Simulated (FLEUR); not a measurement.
**EuSe: parallel and opposed starts**

Symmetry: Fm-3m, No. 225, cubic system. Conventional cell: a = 6.191 Å, b = 6.191 Å, c = 6.191 Å, α = 90.00°, β = 90.00°, γ = 90.00°. Eu has 6 Se at 3.10 Å nearest. Se has 6 Eu at 3.10 Å nearest. Farther neighbours and most contacts between anions are not listed.

* method: PBE with U = 6 eV on Eu f; all-electron FLAPW, Dirac cores, scalar-relativistic bands
* program: FLEUR MaX-R8.1
* settings of one run: kmax 3.6 1/bohr, gmax 10.8 1/bohr, muffin tin radii Eu: 2.8, Se: 2.8 bohr, lmax Eu: [10, 8], Se: [10, 8], hist occupations, smearing width 0.05 eV, mixer Anderson, mixing 0.05, max iterations 120, stop 0.0001 me/bohr³, collinear spin, 6×6×3 k-mesh, double counting FLL, mesh matched on, seeded occupations whole cubic f orbitals, Hund's first rule, starting moments 7 -7 0 0 μB
* cost: 4 runs, 2 min in all on 4 MPI ranks of Intel Xeon 6975P-C (Granite Rapids), shared host (the runs of this entry)
* notes: Only 4 starts were tried; other patterns of signs, canted and longer-period orders were not.
* lowest state found: antiferromagnetic (initial antiferro q=(0,0,1/2) +-)
* largest site spin moment: 6.97 μB
* next finished state: ferromagnetic, with opposed induced moments, 1.48 meV a seeded atom higher
* spinless run over the lowest (under a U no clean measure of the moments): 9039 meV a seeded atom

The lowest state found is antiferromagnetic, reached from the start antiferro q=(0,0,1/2) +-, with moments up to 6.97 μB. The two lowest states lie so close that the mesh, the functional or spin–orbit coupling could swap them.

[Hosts, paths, dates, database ids (printed as entryN), source tags and the programs' standing remarks are cut or masked in the printed files.]

[Where a cell is said to come from a database of computed structures, the database is the Materials Project.]
